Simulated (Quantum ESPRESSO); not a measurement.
# Collinear magnetic orders of CoTe with Quantum ESPRESSO

Wanted: the moments of CoTe and the energy of each order that was tried.

Calculated with Quantum ESPRESSO 7.5; PBEsol with U = 3.5 eV on Co d (ortho-atomic projectors); plane waves with GBRV 1.5 PBEsol potentials, no spin-orbit coupling.

The database entry behind the starting cell differs from later determinations by our own check (0.1 to 0.3 % short, probably kX units), so it need not match the best structure at ambient conditions.

**1. The structure**

The structure is hexagonal, space group P6_3/mmc (No. 194). The conventional cell has a = 3.886 Å, b = 3.886 Å, c = 5.360 Å, α = 90.00°, β = 90.00°, γ = 120.00°. Co has 6 Te at 2.61 Å and 2 Co at 2.68 Å nearest. Te has 6 Co at 2.61 Å nearest. Farther neighbours and most contacts between anions are not listed.

The cell comes from the Crystallography Open Database.

**2. Run 1 (ferro ++)**

The signs are those of the starting moments on the seeded atoms, the atoms that are given a moment.

Input file pw.in:

```
&CONTROL
  calculation = 'scf'
  prefix = 'pwscf'
  outdir = './tmp'
  pseudo_dir = './pseudo'
  disk_io = 'nowf'
/
&SYSTEM
  ibrav = 0
  celldm(1) = 8
  nat = 4
  ntyp = 2
  ecutwfc = 40
  ecutrho = 280
  nbnd = 35
  occupations = 'smearing'
  smearing = 'fd'
  degauss = 0.00734986
  nspin = 2
  starting_magnetization(1) = 0.1765
  starting_magnetization(2) = 0
/
&ELECTRONS
  conv_thr = 8d-09
  electron_maxstep = 150
  mixing_beta = 0.3
/
ATOMIC_SPECIES
Co     58.9332 co_pbesol_v1.2.uspp.F.UPF
Te    127.6000 te_pbesol_v1.uspp.F.UPF
CELL_PARAMETERS alat
   0.9179344650370    0.0000000000000    0.0000000000000
  -0.4589672325185    0.7949545657298    0.0000000000000
   0.0000000000000    0.0000000000000    1.2661165034993
ATOMIC_POSITIONS crystal
Co      0.0000000000    0.0000000000    0.0000000000
Co      0.0000000000    0.0000000000    0.5000000000
Te      0.3333333333    0.6666666667    0.2500000000
Te      0.6666666667    0.3333333333    0.7500000000
K_POINTS automatic
8 8 6 0 0 0
HUBBARD {ortho-atomic}
U Co-3d 3.5000
```

Run with:

```console
> OMP_NUM_THREADS=1 mpirun -n 4 pw.x -nk 4 -in pw.in > pw.out
```

Output:

```text
Program PWSCF v.7.5 starts

     Message from routine setup:
     using ibrav=0 with symmetry is DISCOURAGED, use correct ibrav instead

     K-points division:     npool     =       4
     Subspace diagonalization in iterative solution of the eigenvalue problem:

     G-vector sticks info
     --------------------
     sticks:   dense  smooth     PW     G-vecs:    dense   smooth      PW
     Sum        1039     595    187                37511    16151    2681

     Using Slab Decomposition

     bravais-lattice index     =            0
     lattice parameter (alat)  =       8.0000  a.u.
     unit-cell volume          =     473.0397 (a.u.)^3
     number of atoms/cell      =            4
     number of atomic types    =            2
     number of electrons       =        46.00
     number of Kohn-Sham states=           35
     kinetic-energy cutoff     =      40.0000  Ry
     charge density cutoff     =     280.0000  Ry
     scf convergence threshold =      8.0E-09
     mixing beta               =       0.3000
     number of iterations used =            8  plain     mixing
     Exchange-correlation= SLA  PW   PSX  PSC
                           (   1   4  10   8   0   0   0)
     Hubbard projectors: ortho-atomic
     Hubbard parameters of DFT+U (Dudarev formulation) in eV:
     U(Co-3d) =  3.5000

     Internal variables: lda_plus_u =T, lda_plus_u_kind = 0

     Internal variables: orbital_resolved =F, hub_pot_fix =F, apply_U = F

     celldm(1)=   8.000000  celldm(2)=   0.000000  celldm(3)=   0.000000
     celldm(4)=   0.000000  celldm(5)=   0.000000  celldm(6)=   0.000000

     crystal axes: (cart. coord. in units of alat)
               a(1) = (   0.917934   0.000000   0.000000 )
               a(2) = (  -0.458967   0.794955   0.000000 )
               a(3) = (   0.000000   0.000000   1.266117 )

     reciprocal axes: (cart. coord. in units 2 pi/alat)
               b(1) = (  1.089402  0.628967 -0.000000 )
               b(2) = (  0.000000  1.257934  0.000000 )
               b(3) = (  0.000000 -0.000000  0.789817 )

     PseudoPot. # 1 for Co read from file:
     co_pbesol_v1.2.uspp.F.UPF
     Pseudo is Ultrasoft + core correction, Zval = 17.0
     Generated by new atomic code, or converted to UPF format
     Using radial grid of  863 points,  6 beta functions with:
                l(1) =   0
                l(2) =   0
                l(3) =   1
                l(4) =   1
                l(5) =   2
                l(6) =   2
     Q(r) pseudized with  8 coefficients,  rinner =    1.200   1.200   1.200
                                                       1.200   1.200

     PseudoPot. # 2 for Te read from file:
     te_pbesol_v1.uspp.F.UPF
     Pseudo is Ultrasoft + core correction, Zval =  6.0
     Generated by new atomic code, or converted to UPF format
     Using radial grid of  891 points,  5 beta functions with:
                l(1) =   0
                l(2) =   0
                l(3) =   1
                l(4) =   1
                l(5) =   2
     Q(r) pseudized with  6 coefficients,  rinner =    1.800   1.800   1.800
                                                       1.800   1.800

     atomic species   valence    mass     pseudopotential
     Co               17.00    58.93320     Co( 1.00)
     Te                6.00   127.60000     Te( 1.00)

     Starting magnetic structure
     atomic species   magnetization
     Co              0.176
     Te              0.000

     24 Sym. Ops., with inversion, found (12 have fractional translation)

   Cartesian axes

     site n.     atom                  positions (alat units)
         1        Co     tau(   1) = (   0.0000000   0.0000000   0.0000000  )
         2        Co     tau(   2) = (   0.0000000   0.0000000   0.6330583  )
         3        Te     tau(   3) = (  -0.0000000   0.5299697   0.3165291  )
         4        Te     tau(   4) = (   0.4589672   0.2649849   0.9495874  )

     number of k points=    40  Fermi-Dirac smearing, width (Ry)=  0.0073
                       cart. coord. in units 2pi/alat
        k(    1) = (   0.0000000   0.0000000   0.0000000), wk =   0.0026042
        k(    2) = (   0.0000000   0.0000000   0.1316361), wk =   0.0052083
        k(    3) = (   0.0000000   0.0000000   0.2632722), wk =   0.0052083
        k(    4) = (   0.0000000   0.0000000  -0.3949084), wk =   0.0026042
        k(    5) = (   0.0000000   0.1572417   0.0000000), wk =   0.0156250
        [... 35 further k-points ...]

     Dense  grid:    37511 G-vectors     FFT dimensions: (  40,  40,  54)

     Smooth grid:    16151 G-vectors     FFT dimensions: (  30,  30,  48)

     Check: negative core charge=   -0.000012
     Generating pointlists ...
     new r_m :   0.2546 (alat units)  2.0371 (a.u.) for type    1
     new r_m :   0.2546 (alat units)  2.0371 (a.u.) for type    2

     Initial potential from superposition of free atoms

     starting charge      43.9996, renormalised to      46.0000

     STARTING HUBBARD OCCUPATIONS:

     =================== HUBBARD OCCUPATIONS ===================
     ------------------------ ATOM    1 ------------------------
     Tr[ns(  1)] (up, down, total) =   5.00000  2.00000  7.00000
     Atomic magnetic moment for atom   1 =   3.00000
     [... lines left out ...]
     ------------------------ ATOM    2 ------------------------
     Tr[ns(  2)] (up, down, total) =   5.00000  2.00000  7.00000
     Atomic magnetic moment for atom   2 =   3.00000
     [... lines left out ...]
     Number of occupied Hubbard levels =   14.0000

     Atomic wfc used for Hubbard projectors are orthogonalized

     Starting wfcs are   34 randomized atomic wfcs +    1 random wfcs

     Self-consistent Calculation

     iteration #  1     ecut=    40.00 Ry     beta= 0.30
     Davidson diagonalization with overlap
     ethr =  1.00E-02,  avg # of iterations =  5.7

     =================== HUBBARD OCCUPATIONS ===================
     ------------------------ ATOM    1 ------------------------
     Tr[ns(  1)] (up, down, total) =   4.04985  0.90779  4.95764
     Atomic magnetic moment for atom   1 =   3.14205
     [... lines left out ...]
     ------------------------ ATOM    2 ------------------------
     Tr[ns(  2)] (up, down, total) =   4.04985  0.90779  4.95764
     Atomic magnetic moment for atom   2 =   3.14205
     [... lines left out ...]
     Number of occupied Hubbard levels =    9.9153

     total energy              =    -642.84972807 Ry
     estimated scf accuracy    <      18.47708387 Ry

     total magnetization       =     6.18 Bohr mag/cell
     absolute magnetization    =     6.45 Bohr mag/cell

     iteration #  2     ecut=    40.00 Ry     beta= 0.30
     Davidson diagonalization with overlap
     ethr =  1.00E-02,  avg # of iterations =  3.1

     total energy              =    -647.33208400 Ry
     estimated scf accuracy    <      19.85247864 Ry

     total magnetization       =     0.35 Bohr mag/cell
     absolute magnetization    =     0.44 Bohr mag/cell

     iteration #  3     ecut=    40.00 Ry     beta= 0.30
     Davidson diagonalization with overlap
     ethr =  1.00E-02,  avg # of iterations =  2.0

     total energy              =    -648.96186239 Ry
     estimated scf accuracy    <       0.35919256 Ry

     total magnetization       =     3.48 Bohr mag/cell
     absolute magnetization    =     3.79 Bohr mag/cell

     [... further iterations left out ...]

     iteration # 17     ecut=    40.00 Ry     beta= 0.30
     Davidson diagonalization with overlap
     ethr =  5.74E-10,  avg # of iterations =  2.0

     total energy              =    -649.12364196 Ry
     estimated scf accuracy    <       0.00000009 Ry

     total magnetization       =     2.37 Bohr mag/cell
     absolute magnetization    =     3.33 Bohr mag/cell

     iteration # 18     ecut=    40.00 Ry     beta= 0.30
     Davidson diagonalization with overlap
     ethr =  1.93E-10,  avg # of iterations =  1.6

     total energy              =    -649.12364199 Ry
     estimated scf accuracy    <       0.00000003 Ry

     total magnetization       =     2.38 Bohr mag/cell
     absolute magnetization    =     3.33 Bohr mag/cell

     iteration # 19     ecut=    40.00 Ry     beta= 0.30
     Davidson diagonalization with overlap
     ethr =  6.93E-11,  avg # of iterations =  2.0

     total energy              =    -649.12364210 Ry
     estimated scf accuracy    <       0.00000001 Ry

     total magnetization       =     2.38 Bohr mag/cell
     absolute magnetization    =     3.33 Bohr mag/cell

     iteration # 20     ecut=    40.00 Ry     beta= 0.30
     Davidson diagonalization with overlap
     ethr =  2.60E-11,  avg # of iterations =  1.5

     Magnetic moment per site  (integrated on atomic sphere of radius R)
     atom   1 (R=0.255)  charge= 15.9194  magn=  1.4158
     atom   2 (R=0.255)  charge= 15.9194  magn=  1.4158
     atom   3 (R=0.255)  charge=  2.9540  magn= -0.1250
     atom   4 (R=0.255)  charge=  2.9540  magn= -0.1250

     End of self-consistent calculation

     =================== HUBBARD OCCUPATIONS ===================
     ------------------------ ATOM    1 ------------------------
     Tr[ns(  1)] (up, down, total) =   4.66205  3.22988  7.89193
     Atomic magnetic moment for atom   1 =   1.43217
     [... lines left out ...]
     ------------------------ ATOM    2 ------------------------
     Tr[ns(  2)] (up, down, total) =   4.66205  3.22988  7.89193
     Atomic magnetic moment for atom   2 =   1.43217
     [... lines left out ...]
     Number of occupied Hubbard levels =   15.7839

     [... lines left out ...]
     the Fermi energy is    12.7122 ev

!    total energy              =    -649.12364210 Ry
     estimated scf accuracy    <          7.1E-09 Ry
     smearing contrib. (-TS)   =      -0.00404554 Ry
     internal energy E=F+TS    =    -649.11959656 Ry

     The total energy is F=E-TS. E is the sum of the following terms:
     one-electron contribution =    -478.98604015 Ry
     hartree contribution      =     263.58783486 Ry
     xc contribution           =     -93.98905577 Ry
     ewald contribution        =    -339.94943233 Ry
     Hubbard energy            =       0.21709683 Ry

     total magnetization       =     2.38 Bohr mag/cell
     absolute magnetization    =     3.33 Bohr mag/cell

     convergence has been achieved in  20 iterations

=------------------------------------------------------------------------------=
   JOB DONE.
=------------------------------------------------------------------------------=
```

Elapsed: 1.7 min, on 4 MPI ranks of Intel Xeon at 2.50GHz (Skylake/Cascade Lake), shared host; peak memory 0.54 GiB.

Spin moment in the atom's sphere by atom:

| atom | spin moment in the atom's sphere (μB) |
| --- | --- |
| Co1 | 1.42 |
| Co2 | 1.42 |
| Te3 | -0.12 |
| Te4 | -0.12 |

Numbers from this step:

| Quantity | Value |
| --- | --- |
| smearing term TS | 0.05504 eV |
| magnetization | 2.375 μB |
| absolute magnetization | 3.327 μB |
| final state | ferromagnetic |

[end of part 1 of 2]

[Logs and program files are shortened in this print: banners, set-up blocks, solver, clock and traceback lines can be left out without a mark of their own.]

[Logs are printed without paths, hosts, clocks, repeated set-up lines and the standing remarks that a program may print on its own settings, such as how far it seeks lower states.]

[Hosts, paths, dates, database ids (printed as entryN), source tags and the programs' standing remarks are cut or masked in the printed files.]

[Where a cell is said to come from a database of computed structures, the database is the Materials Project.]
